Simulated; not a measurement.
## ZnS (F-43m): Sc_Zn, q = −1

One charge state (−1) of a substitutional impurity in ZnS (F-43m), run in a cell of 54 host atoms with 1 Zn taken out and 1 Sc put in.

Program: an electronic-structure code. Level of theory: plane-wave PAW DFT, r2SCAN and PBEsol; relaxation and single points of a defect supercell at fixed charge in a uniform background. Results are calculated unless marked as measured.

## Step 1: The structure

The cell holds 54 atoms: 26 Zn, 27 S and 1 Sc. Cell: a = 11.435 Å, b = 11.435 Å, c = 11.435 Å, α = 60.0°, β = 60.0°, γ = 60.0°. It derives from ZnS (space group F-43m). Nearest the centre at fractional (0.667, 0.333, 0.667): Sc47 at 0.00 Å, S22 at 2.33 Å, S40 at 2.33 Å, S24 at 2.33 Å, S28 at 2.33 Å, Zn43 at 3.81 Å, Zn35 at 3.81 Å, Zn11 at 3.81 Å. The cell carries charge −1.

The host's dielectric constants go in as inputs: 6.09 for the electrons alone, 9.21 with the ions, computed on the host (DFPT, PBEsol, on the r2SCAN cell), and a cell off the functional's own equilibrium shifts the ionic part.

The cell's shortest repeat is 11.4 Å.

The total moment is held at 2 μB.

## Step 2: Relaxing the atoms, r2SCAN

Random displacements of about 0.05 Å break the site symmetry at the start, so that the relaxation can reach a distorted minimum if there is one. Forces are taken at one point at (¼, ¼, ¼). The cell holds 1 electron more than the neutral one, with a uniform background that keeps it neutral on the whole. The moment is locked at 2 μB to get this spin state; other moments, where tried, are runs of their own.

qm1_M2.relax/input.yaml reads:

```yaml
crystal:
  lattice:
    - [0.0, 8.08548368, 8.08548368]
    - [8.08548368, 0.0, 8.08548368]
    - [8.08548368, 8.08548368, 0.0]
  atoms:
    - { symbol: Zn, position: [0.0, 0.0, 0.0] }
    - { symbol: S, position: [0.25, 0.25, 0.25] }
    - { symbol: Zn, position: [0.0, 0.0, 0.33333333] }
    - { symbol: S, position: [0.25, 0.25, 0.58333333] }
    - { symbol: Zn, position: [0.0, 0.0, 0.66666667] }
    - { symbol: S, position: [0.25, 0.25, 0.91666667] }
    - { symbol: Zn, position: [0.0, 0.33333333, 0.0] }
    - { symbol: S, position: [0.25, 0.58333333, 0.25] }
    - { symbol: Zn, position: [0.0, 0.33333333, 0.33333333] }
    - { symbol: S, position: [0.25, 0.58333333, 0.58333333] }
    - { symbol: Zn, position: [0.0, 0.33333333, 0.66666667] }
    - { symbol: S, position: [0.25, 0.58333333, 0.91666667] }
    - { symbol: Zn, position: [0.0, 0.66666667, 0.0] }
    - { symbol: S, position: [0.25, 0.91666667, 0.25] }
    - { symbol: Zn, position: [0.0, 0.66666667, 0.33333333] }
    - { symbol: S, position: [0.25, 0.91666667, 0.58333333] }
    - { symbol: Zn, position: [0.0, 0.66666667, 0.66666667] }
    - { symbol: S, position: [0.25, 0.91666667, 0.91666667] }
    - { symbol: Zn, position: [0.33333333, 0.0, 0.0] }
    - { symbol: S, position: [0.58333333, 0.25, 0.25] }
    - { symbol: Zn, position: [0.33333333, 0.0, 0.33333333] }
    - { symbol: S, position: [0.58333333, 0.25, 0.58333333] }
    - { symbol: Zn, position: [0.33333333, 0.0, 0.66666667] }
    - { symbol: S, position: [0.58333333, 0.25, 0.91666667] }
    - { symbol: Zn, position: [0.33333333, 0.33333333, 0.0] }
    - { symbol: S, position: [0.58333333, 0.58333333, 0.25] }
    - { symbol: Zn, position: [0.33333333, 0.33333333, 0.33333333] }
    - { symbol: S, position: [0.58333333, 0.58333333, 0.58333333] }
    - { symbol: Zn, position: [0.33333333, 0.33333333, 0.66666667] }
    - { symbol: S, position: [0.58333333, 0.58333333, 0.91666667] }
    - { symbol: Zn, position: [0.33333333, 0.66666667, 0.0] }
    - { symbol: S, position: [0.58333333, 0.91666667, 0.25] }
    - { symbol: Zn, position: [0.33333333, 0.66666667, 0.33333333] }
    - { symbol: S, position: [0.58333333, 0.91666667, 0.58333333] }
    - { symbol: Zn, position: [0.33333333, 0.66666667, 0.66666667] }
    - { symbol: S, position: [0.58333333, 0.91666667, 0.91666667] }
    - { symbol: Zn, position: [0.66666667, 0.0, 0.0] }
    - { symbol: S, position: [0.91666667, 0.25, 0.25] }
    - { symbol: Zn, position: [0.66666667, 0.0, 0.33333333] }
    - { symbol: S, position: [0.91666667, 0.25, 0.58333333] }
    - { symbol: Zn, position: [0.66666667, 0.0, 0.66666667] }
    - { symbol: S, position: [0.91666667, 0.25, 0.91666667] }
    - { symbol: Zn, position: [0.66666667, 0.33333333, 0.0] }
    - { symbol: S, position: [0.91666667, 0.58333333, 0.25] }
    - { symbol: Zn, position: [0.66666667, 0.33333333, 0.33333333] }
    - { symbol: S, position: [0.91666667, 0.58333333, 0.58333333] }
    - { symbol: Sc, position: [0.66666667, 0.33333333, 0.66666667], spin: 2.0 }
    - { symbol: S, position: [0.91666667, 0.58333333, 0.91666667] }
    - { symbol: Zn, position: [0.66666667, 0.66666667, 0.0] }
    - { symbol: S, position: [0.91666667, 0.91666667, 0.25] }
    - { symbol: Zn, position: [0.66666667, 0.66666667, 0.33333333] }
    - { symbol: S, position: [0.91666667, 0.91666667, 0.58333333] }
    - { symbol: Zn, position: [0.66666667, 0.66666667, 0.66666667] }
    - { symbol: S, position: [0.91666667, 0.91666667, 0.91666667] }
  host:
    repeats: [3, 3, 3]
    atoms:
      - { symbol: Zn, position: [0.0, 0.0, 0.0] }
      - { symbol: S, position: [0.75, 0.75, 0.75] }
total_charge: -1
basis:
  ecutwfc: 500
  xc_grid: 2
hamiltonian:
  xc: r2scan
  pseudopotentials: { kind: paw, paw: { folder: soft_1 } }
kpoints:
  mp_grid: { grid: [1, 1, 1], shift: [0.25, 0.25, 0.25] }
magnetization:
  spin_polarized: true
  initial_magnetization: 2
  spin_locking: { lock_magnetization: hard }
scf:
  occupations: { method: fixed }
  max_iter: 80
output:
  forces: true
  charged_corrections:
    epsilon: 6.09
    static_epsilon: 9.21
    defect_position: [0.666667, 0.333333, 0.666667]
relax:
  f_tol: 0.02
  max_steps: 80
  random_displacement: { amplitude: 0.05, seed: 8387 }
checkpoint:
  write: "../qm1_M2.relax.run"
  compress: false
  write_wavefunctions: true
  write_every: 100000
```

Command:

```console
> dft run input.yaml --threads 4 --pin off --max-ram 15073MiB --backend cpu --events-out ev --progress --plain --runs-dir out
```

Numbers of over 12 decimals in the logs are rounded to 6 here.

Output:

```text
[... repeated set-up lines and file paths are left out, and long positions are rounded to six places ...]
Warning: This run holds its total moment fixed (magnetization.spin_locking.lock_magnetization: hard) and mixes its density by anderson or broyden (scf.mixing.algorithm, typed or taken by auto). [...]
Engine: dft, aarch64-unknown-linux-gnu
Pseudopotentials: kind: paw
Pseudopotential: Zn, paw, valence charge 12, recommended cutoff 500 eV (meta_gga), soft_1/Zn.paw
Pseudopotential: S, paw, valence charge 6, recommended cutoff 500 eV (meta_gga), soft_1/S.paw
Pseudopotential: Sc, paw, valence charge 11, recommended cutoff 500 eV (meta_gga), soft_1/Sc.paw
Functional definition: r2SCAN
  parameter k0 = 0.174
  parameter k1 = 0.065
  parameter a1 = 4.9479
  exchange = r2scan_x(k0 = k0, k1 = k1, a1 = a1)
  correlation = r2scan_c
Crystal: 54 atoms, lattice volume = 1057.178 Å³
Basis set: ecut = 500 eV, 26813 PW (Γ), exchange–correlation on 180×180×180 points (8 copies of the dense FFT grid, shifted against one another)
Bands: 298, of which v1, the nominal top of the filled ones, is band 243 counted from 1 (242 counted from 0)
Symmetry: 1 space group operations
k-points: 1
Non-local potential: Zn, projectors of the file, l = 0: 2, l = 1: 2, l = 2: 3, l = 3: 1
Non-local potential: S, projectors of the file, l = 0: 2, l = 1: 2, l = 2: 1
Non-local potential: Sc, projectors of the file, l = 0: 3, l = 1: 2, l = 2: 3, l = 3: 1
PAW form: soft (Blöchl's): semilocal exchange-correlation on the pseudo side does not see the compensation charge
PAW frozen core: Zn, regenerated for the run's functional (the file was generated under x = pbe(κ = 0.804, μ = 0.219515), c = pbe(β = 0.066725))
PAW frozen core: S, regenerated for the run's functional (the file was generated under x = pbe(κ = 0.804, μ = 0.219515), c = pbe(β = 0.066725))
PAW frozen core: Sc, regenerated for the run's functional (the file was generated under x = pbe(κ = 0.804, μ = 0.219515), c = pbe(β = 0.066725))
PAW one-centre angular grid: Zn, 590 points (default); XC on 160 Gauss nodes
PAW one-centre angular grid: S, 302 points (default); XC on 160 Gauss nodes
PAW one-centre angular grid: Sc, 590 points (default); XC on 224 Gauss nodes
Initial density: superposition of atomic densities (chi_scale 0.1, normalization cell, long waves kept (reshape's long-wave potential 0.05 eV rms))
Starting moments: Σ|m| = 2 μB on 1 of 54 sites
Initial wavefunctions: pseudopotential atomic-orbital guess
Functional: x = r2scan, c = r2scan; τ floored in thin density (d = 2e-4 eV/Å³)
SCF iter   1: F=—  HF=-113110.771678 eV  |F-HF|=—  |Δ(HF+E_count)|=         —  Δρ=2.87e-2 (↑2.67e-2 ↓2.87e-2)  dr2=4.79e1  dr2_τ=2.86e-1  dr2_m=2.83e-1  M=2.000 μB ∫|m|=2.303 μB  β_m=1.20  ethr=3.10e-3  ⟨swp⟩=5.0  Hψ=2169  notcnv=0  defer=101
preconditioner: auto → Resta (q_TF=auto, 2.397 Å⁻¹)  ε∞=5.8  [insulator: Δε(μ)=0.825 eV  Ē_g=11.377 eV  n_scr=258 (ndim 8)  ℏωp=25.0 eV  f_vac=0.000  ε∞_Penn≈5.8]
spin=Collinear: Resta preconditioning applied to the charge; magnetization (m = ρ↑ − ρ↓) channel mixes plain (no charge-response kernel on spin).
SCF iter   2: F=—  HF=-113105.929150 eV  |F-HF|=—  |Δ(HF+E_count)|=    4.84e0  Δρ=1.66e-2 (↑1.51e-2 ↓1.66e-2)  dr2=1.22e1  dr2_τ=4.97e-2  dr2_m=1.59e-1  M=2.000 μB ∫|m|=2.194 μB  β_m=1.20  ethr=3.10e-3  ⟨swp⟩=3.0  Hψ=1162  notcnv=0  defer=101  κ⁻¹=1.0e0(r=1)
SCF iter   3: F=—  HF=-113105.625455 eV  |F-HF|=—  |Δ(HF+E_count)|=   3.04e-1  Δρ=1.14e-2 (↑1.14e-2 ↓8.76e-3)  dr2=3.56e0  dr2_τ=2.39e-2  dr2_m=1.60e-1  M=2.000 μB ∫|m|=2.138 μB  β_m=1.20  ethr=2.50e-3  ⟨swp⟩=3.0  Hψ=1400  notcnv=0  defer=104  κ⁻¹=4.3e-2(r=2)
SCF iter   4: F=—  HF=-113105.818731 eV  |F-HF|=—  |Δ(HF+E_count)|=   1.93e-1  Δρ=7.06e-3 (↑6.80e-3 ↓7.06e-3)  dr2=1.55e0  dr2_τ=3.18e-3  dr2_m=9.69e-3  M=2.000 μB ∫|m|=2.134 μB  β_m=1.20  ethr=7.33e-4  ⟨swp⟩=4.0  Hψ=1406  notcnv=0  defer=106  κ⁻¹=1.4e-2(r=3)
SCF iter   5: F=—  HF=-113106.121513 eV  |F-HF|=—  |Δ(HF+E_count)|=   3.03e-1  Δρ=3.28e-3 (↑3.28e-3 ↓2.95e-3)  dr2=4.78e-1  dr2_τ=4.05e-3  dr2_m=6.04e-3  M=2.000 μB ∫|m|=2.143 μB  β_m=1.20  ethr=3.19e-4  ⟨swp⟩=4.0  Hψ=1003  notcnv=0  defer=106  κ⁻¹=6.4e-3(r=4)
SCF iter   6: F=—  HF=-113106.133674 eV  |F-HF|=—  |Δ(HF+E_count)|=   1.22e-2  Δρ=1.71e-3 (↑1.71e-3 ↓1.42e-3)  dr2=8.16e-2  dr2_τ=6.45e-4  dr2_m=2.59e-3  M=2.000 μB ∫|m|=2.122 μB  β_m=1.20  ethr=9.83e-5  ⟨swp⟩=3.5  Hψ=1067  notcnv=0  defer=106  κ⁻¹=7.2e-4(r=5)
SCF iter   7: F=—  HF=-113106.146813 eV  |F-HF|=—  |Δ(HF+E_count)|=   1.31e-2  Δρ=1.09e-3 (↑1.09e-3 ↓7.62e-4)  dr2=4.35e-2  dr2_τ=3.23e-4  dr2_m=2.06e-3  M=2.000 μB ∫|m|=2.104 μB  β_m=1.20  ethr=1.68e-5  ⟨swp⟩=4.5  Hψ=1076  notcnv=0  defer=106  κ⁻¹=2.7e-4(r=6)
SCF iter   8: F=—  HF=-113106.147140 eV  |F-HF|=—  |Δ(HF+E_count)|=   3.27e-4  Δρ=4.27e-4 (↑3.90e-4 ↓4.27e-4)  dr2=5.13e-3  dr2_τ=3.60e-5  dr2_m=1.80e-4  M=2.000 μB ∫|m|=2.110 μB  β_m=1.20  ethr=8.95e-6  ⟨swp⟩=3.5  Hψ=1068  notcnv=0  defer=106  κ⁻¹=1.3e-4(r=7)
SCF iter   9: F=—  HF=-113106.150080 eV  |F-HF|=—  |Δ(HF+E_count)|=   2.94e-3  Δρ=1.96e-4 (↑1.96e-4 ↓1.76e-4)  dr2=1.26e-3  dr2_τ=8.35e-6  dr2_m=2.34e-5  M=2.000 μB ∫|m|=2.112 μB  β_m=1.20  ethr=1.05e-6  ⟨swp⟩=2.5  Hψ=1041  notcnv=0  defer=106  κ⁻¹=1.4e-5(r=8)
SCF iter  10: F=—  HF=-113106.150331 eV  |F-HF|=—  |Δ(HF+E_count)|=   2.51e-4  Δρ=1.14e-4 (↑1.14e-4 ↓1.05e-4)  dr2=3.65e-4  dr2_τ=2.68e-6  dr2_m=4.32e-6  M=2.000 μB ∫|m|=2.112 μB  β_m=1.20  ethr=2.59e-7  ⟨swp⟩=2.0  Hψ=988  notcnv=0  defer=106  κ⁻¹=6.8e-6(r=8)
SCF iter  11: F=—  HF=-113106.150543 eV  |F-HF|=—  |Δ(HF+E_count)|=   2.12e-4  Δρ=4.59e-5 (↑4.59e-5 ↓4.32e-5)  dr2=6.06e-5  dr2_τ=3.39e-7  dr2_m=1.83e-6  M=2.000 μB ∫|m|=2.112 μB  β_m=1.20  ethr=7.52e-8  ⟨swp⟩=2.0  Hψ=986  notcnv=0  defer=106  κ⁻¹=1.1e-5(r=8)
SCF iter  12: F=—  HF=-113106.150567 eV  |F-HF|=—  |Δ(HF+E_count)|=   2.35e-5  Δρ=3.89e-5 (↑3.89e-5 ↓3.27e-5)  dr2=4.50e-5  dr2_τ=2.21e-7  dr2_m=6.38e-7  M=2.000 μB ∫|m|=2.112 μB  β_m=1.20  ethr=1.25e-8  ⟨swp⟩=2.0  Hψ=941  notcnv=0  defer=106  κ⁻¹=2.3e-6(r=8)
SCF iter  13: F=—  HF=-113106.150569 eV  |F-HF|=—  |Δ(HF+E_count)|=   2.01e-6  Δρ=2.33e-5 (↑2.33e-5 ↓1.59e-5)  dr2=1.33e-5  dr2_τ=4.16e-8  dr2_m=2.46e-7  M=2.000 μB ∫|m|=2.112 μB  β_m=1.20  ethr=9.26e-9  ⟨swp⟩=2.5  Hψ=985  notcnv=0  defer=106  κ⁻¹=3.4e-6(r=8)
SCF iter  14: F=—  HF=-113106.150570 eV  |F-HF|=—  |Δ(HF+E_count)|=   5.12e-7  Δρ=2.14e-5 (↑2.14e-5 ↓1.47e-5)  dr2=1.03e-5  dr2_τ=2.13e-8  dr2_m=1.44e-7  M=2.000 μB ∫|m|=2.112 μB  β_m=1.20  ethr=2.06e-9  ⟨swp⟩=3.5  Hψ=1578  notcnv=0  κ⁻¹=1.8e-6(r=8)
[...]
SCF iter   7: F=—  HF=-113107.243502 eV  |F-HF|=—  |Δ(HF+E_count)|=   1.67e-6  Δρ=1.71e-5 (↑1.71e-5 ↓1.38e-5)  dr2=7.74e-6  dr2_τ=2.21e-8  dr2_m=5.80e-8  M=2.000 μB ∫|m|=2.123 μB  β_m=1.20  ethr=2.70e-9  ⟨swp⟩=2.0  Hψ=975  notcnv=0  defer=97  κ⁻¹=8.1e-5(r=6)
SCF iter   8: F=—  HF=-113107.243503 eV  |F-HF|=—  |Δ(HF+E_count)|=   1.75e-6  Δρ=7.28e-6 (↑6.80e-6 ↓7.28e-6)  dr2=2.17e-6  dr2_τ=7.32e-9  dr2_m=1.46e-8  M=2.000 μB ∫|m|=2.123 μB  β_m=1.20  ethr=1.59e-9  ⟨swp⟩=2.5  Hψ=986  notcnv=0  defer=97  κ⁻¹=2.2e-5(r=7)
SCF iter   9: F=—  HF=-113107.243504 eV  |F-HF|=—  |Δ(HF+E_count)|=   4.27e-7  Δρ=3.78e-6 (↑3.33e-6 ↓3.78e-6)  dr2=4.94e-7  dr2_τ=5.42e-9  dr2_m=1.80e-8  M=2.000 μB ∫|m|=2.123 μB  β_m=1.20  ethr=4.46e-10  ⟨swp⟩=2.0  Hψ=981  notcnv=0  defer=98  κ⁻¹=1.6e-5(r=8)
SCF iter  10: F=—  HF=-113107.243504 eV  |F-HF|=—  |Δ(HF+E_count)|=   1.22e-7  Δρ=2.87e-6 (↑2.87e-6 ↓2.11e-6)  dr2=1.47e-7  dr2_τ=2.11e-9  dr2_m=6.31e-9  M=2.000 μB ∫|m|=2.123 μB  β_m=1.20  ethr=1.02e-10  ⟨swp⟩=2.5  Hψ=986  notcnv=0  defer=98  κ⁻¹=6.7e-5(r=8)
SCF iter  11: F=—  HF=-113107.243504 eV  |F-HF|=—  |Δ(HF+E_count)|=   6.17e-8  Δρ=1.85e-6 (↑1.85e-6 ↓1.32e-6)  dr2=5.06e-8  dr2_τ=7.06e-10  dr2_m=2.32e-9  M=2.000 μB ∫|m|=2.123 μB  β_m=1.20  ethr=2.06e-11  ⟨swp⟩=4.5  Hψ=1638  notcnv=0  κ⁻¹=4.4e-5(r=8)
SCF iter  12: F=-113107.243504 eV  HF=-113107.243504 eV  |F-HF|=6.55e-10  |Δ(HF+E_count)|=   5.27e-9  Δρ=9.80e-7 (↑9.80e-7 ↓8.67e-7)  dr2=2.06e-8  dr2_τ=1.77e-10  dr2_m=3.00e-10  M=2.000 μB ∫|m|=2.123 μB  ethr=1.04e-11  ⟨swp⟩=4.0  Hψ=1578  notcnv=0
SCF 5 converged in 12 iterations: F = -113107.243504 eV  dr2 = 2.06e-8
relax step   5: F+E_penalty+E_count = -113107.24350387 eV  Δ(F+E_penalty+E_count) = -1.903e-3 eV  max|allowed force component| = 8.456e-3 eV/Å  Δτ_max = 0.0180 Å  (12 SCF iters, accepted)
NSCF: frozen V_eff on 1 k-points
the band table was solved once a step of the walk had ended and its energy, with any forces and stress, was formed, with the checks that follow a solve (2669 applications of the Hamiltonian). They found nothing against the state; [...]
iter 1 solved again at ethr=4.26e-12 eV; its pass at ethr=3.10e-3 eV (dr2=2.07e-8 eV) is discarded
SCF iter   1: F=—  HF=-113107.243504 eV  |F-HF|=—  |Δ(HF+E_count)|=         —  Δρ=9.80e-7 (↑9.80e-7 ↓8.68e-7)  dr2=2.06e-8  dr2_τ=1.77e-10  dr2_m=3.00e-10  M=2.000 μB ∫|m|=2.123 μB  β_m=1.20  ethr=4.26e-12  ⟨swp⟩=2.0  Hψ=2129  notcnv=0
SCF iter   2: F=-113107.243504 eV  HF=-113107.243504 eV  |F-HF|=4.90e-9  |Δ(HF+E_count)|=   1.92e-9  Δρ=7.34e-7 (↑7.34e-7 ↓6.75e-7)  dr2=1.32e-8  dr2_τ=9.10e-11  dr2_m=5.95e-11  M=2.000 μB ∫|m|=2.123 μB  ethr=4.25e-12  ⟨swp⟩=3.0  Hψ=1092  notcnv=0
SCF 6 converged in 2 iterations: F = -113107.243504 eV  dr2 = 1.32e-8
NSCF: frozen V_eff on 1 k-points
the band table was solved once a step of the walk had ended and its energy, with any forces and stress, was formed, with the checks that follow a solve (1807 applications of the Hamiltonian). They found nothing against the state; [...]
SCF converged after 2 iterations
Stability not checked: this state was not tested for a lower state beside it, because the mixer in use, unlike msr1, does not test its closes by its own steps (another_mixer; see scf.mixing.algorithm and scf.lower_state_search)
Magnetization: 2.0000 μB (244.0000 up, 242.0000 down)
Absolute magnetization: 2.1354 μB (∫|ρ↑−ρ↓|, with the PAW one-centre terms)
Spin contamination: 0.0035 ħ² per cell (⟨S²⟩ above its minimum at these occupations)
Per-site moments (μB) at R_I (Å): [(0.00759765, 0.959625), (0.011827, 0.953221), (0.00823006, 0.959730), [... 51 left out ...]
Free energy (F): -113107.243504 eV
Harris-Foulkes:  -113107.243504 eV  (|F-HF|=4.90e-9)
Internal energy: -113107.243504 eV  (E = F + TS)
E sigma→0 (E₀):  -113107.243504 eV
Fermi energy:    8.798150 (↑ 8.798150, ↓ 5.600891) eV
--- Per-component energies (eV) ---
  E_band       = -186.562336
  E_kinetic    = 6897.285163
  E_local      = -60132.530997  (includes V_loc(G=0)·N_el)
  E_nonlocal   = 22564.216380
  E_hartree    = 22987.763506
  E_xc         = -4184.612780
  E_vxc        = -3879.194468  (∫ρ·V_xc dr)
  E_paw        = -67487.280846  (= ΣΔE_a)
  E_vpaw       = -11802.286339  (= ΣTr[D̂ρ^β])
  E_aug_tail   = 0.001810  (compensation charges beyond the density's cutoff)
  E_vtau       = 190.418534  (kinetic-family band-sum trace: ∫τ·v_τ [+ j·A + Jᵃ·Aᵃ] dr)
  E_ewald      = -33744.135508
  E_core_change = -7.950231  (= ΣΔE_core)
  E_smearing   = -0.000000  (= −TS)
  E_closure    = 0.000000  (closes the sum)
  E_deformation_potential = -12.082321  (in the stress; not in F)
  Σ components = -113107.243504   (vs F -113107.243504, Δ=0.00e0)
--- Forces (eV/Å), atoms counted from 1 ---
  atom   1  Zn     0.00050458    -0.00041433    -0.00085982
  atom   2  S      0.00326500     0.00036634    -0.00159951
  [... 8 atoms left out ...]
  atom  11  Zn    -0.00325968    -0.00232972    -0.00089958
  [... 10 atoms left out ...]
  atom  22  S     -0.00069482     0.00394817     0.00388079
  [... 1 atom left out ...]
  atom  24  S     -0.00028013    -0.00181218     0.00268595
  atom  25  Zn     0.00078536    -0.00165674    -0.00264494
  [... 2 atoms left out ...]
  atom  28  S     -0.00162802     0.00459266    -0.00024456
  [... 6 atoms left out ...]
  atom  35  Zn     0.00012195    -0.00211852    -0.00325032
  [... 4 atoms left out ...]
  atom  40  S     -0.00135229    -0.00180981     0.00133092
  [... 2 atoms left out ...]
  atom  43  Zn     0.00031800     0.00111673     0.00402895
  [... 3 atoms left out ...]
  atom  47  Sc     0.00851553    -0.00623158     0.00103985
  [... 5 atoms left out ...]
  atom  53  Zn     0.00000039     0.00107371     0.00276136
  [... 1 atom left out ...]
  max |Σ_I F_I| component: 2.54e-3 eV/Å
--- Charged-cell corrections in eV (Makov–Payne, q = -1.000 e, ε = 9.210) ---
  F (periodic)     = -113107.243504  (uncorrected; the corrections below are reported, never added to it)
  E_corr1          = +0.221642  (monopole, q²α_M/2εL)
  F Makov-Payne    = -113107.021862  (F + E_corr1; no measured alignment; for a localised charge, not one spread in a band: unchecked)
  no potential alignment in this run, which stands beside a crystal: run the host's input off dft write-host-input, and read the two finished runs by dft place-levels (neither reads a slab, a wire or a sheet, whose cell leaves a vacuum)
--- Band table (eV) ---
  k-point 0 ↑: bands = ["-43.7451", "-21.5976", "-21.5126", "-21.4914", [... 290 left out ...] "12.7603", "12.8081", "12.8206", "12.9717"]
  k-point 0 ↓: bands = ["-43.1237", "-21.4096", "-20.6496", "-20.5606", [... 290 left out ...] "12.8071", "12.8682", "12.8713", "13.0193"]
--- Relaxed structure (5 steps of the walk, 5 accepted, 0 SCFs on fresh bases) ---
  F+E_penalty+E_count = -113107.24350387 eV   max|allowed force component| = 8.456e-3 eV/Å
  atoms:
    - { symbol: Zn, position: [0.000500, 0.000426, -0.000565] }
    - { symbol: S, position: [0.251829, 0.250442, 0.249072] }
    [... 8 atoms left out ...]
    - { symbol: Zn, position: [0.004733, 0.334350, 0.667209] }
    [... 10 atoms left out ...]
    - { symbol: S, position: [0.576920, 0.243782, 0.578422] }
    [... 1 atom left out ...]
    - { symbol: S, position: [0.579574, 0.245910, 0.926201] }
    - { symbol: Zn, position: [0.331929, 0.333999, 0.001276] }
    [... 2 atoms left out ...]
    - { symbol: S, position: [0.580054, 0.598491, 0.578281] }
    [... 6 atoms left out ...]
    - { symbol: Zn, position: [0.331525, 0.668638, 0.667009] }
    [... 4 atoms left out ...]
    - { symbol: S, position: [0.935273, 0.245780, 0.577640] }
    [... 2 atoms left out ...]
    - { symbol: Zn, position: [0.666663, 0.333389, 0.000279] }
    [... 3 atoms left out ...]
    - { symbol: Sc, position: [0.670642, 0.333141, 0.660277] }
    [... 5 atoms left out ...]
    - { symbol: Zn, position: [0.667183, 0.670334, 0.666993] }
    [... 1 atom left out ...]
```

It took 7.4 min on 4 threads of Arm Neoverse V2, shared host; peak memory 5 GiB.

Step by step:

```csv
step,energy less that of the first step (eV),largest force component (eV/Å)
1,0.0000,1.4839
2,-0.8805,0.4080
3,-1.0893,0.0787
4,-1.0910,0.0518
5,-1.0929,0.0085
```

The atoms that moved most (Å, from the sites as typed, ahead of the random displacement, the mean shift of all atoms taken out):

```csv
atom,dx,dy,dz,length
S22,-0.090,-0.093,-0.112,0.171
S40,-0.080,0.103,0.106,0.168
S28,0.082,-0.069,0.086,0.138
S24,0.044,0.045,-0.073,0.097
Sc47,-0.053,-0.021,0.021,0.061
Zn11,0.013,0.041,0.037,0.056
Zn29,0.019,-0.027,-0.038,0.050
Zn41,-0.025,0.014,-0.041,0.050
```

The largest force component ends at 0.0085 eV/Å, within the tolerance of 0.02 eV/Å. The energy fell by 1.09 eV, counted from the randomly displaced start.

Neighbours of Sc47 at the end:

```csv
atom,distance (Å)
S40,2.472
S22,2.474
S28,2.478
S24,2.483
Zn45,3.795
Zn9,3.801
Zn51,3.817
Zn5,3.821
Zn41,3.836
Zn35,3.857
Zn29,3.858
Zn43,3.867
Zn37,3.867
Zn11,3.867
Zn53,3.875
```

(Part 1 of 2 ends here.)

[Logs are printed without paths, hosts, clocks, repeated set-up lines and the standing remarks that a program may print on its own settings, such as how far it seeks lower states.]

[Hosts, paths, dates, database ids (printed as entryN), source tags and the programs' standing remarks are cut or masked in the printed files.]

[A defect's name tells the site on which it was built; relaxed atoms can leave that site.]

[For some hosts the program warned that the k-mesh of the response run may be too coarse for force constants and the static dielectric constant; such warnings are not shown here.]
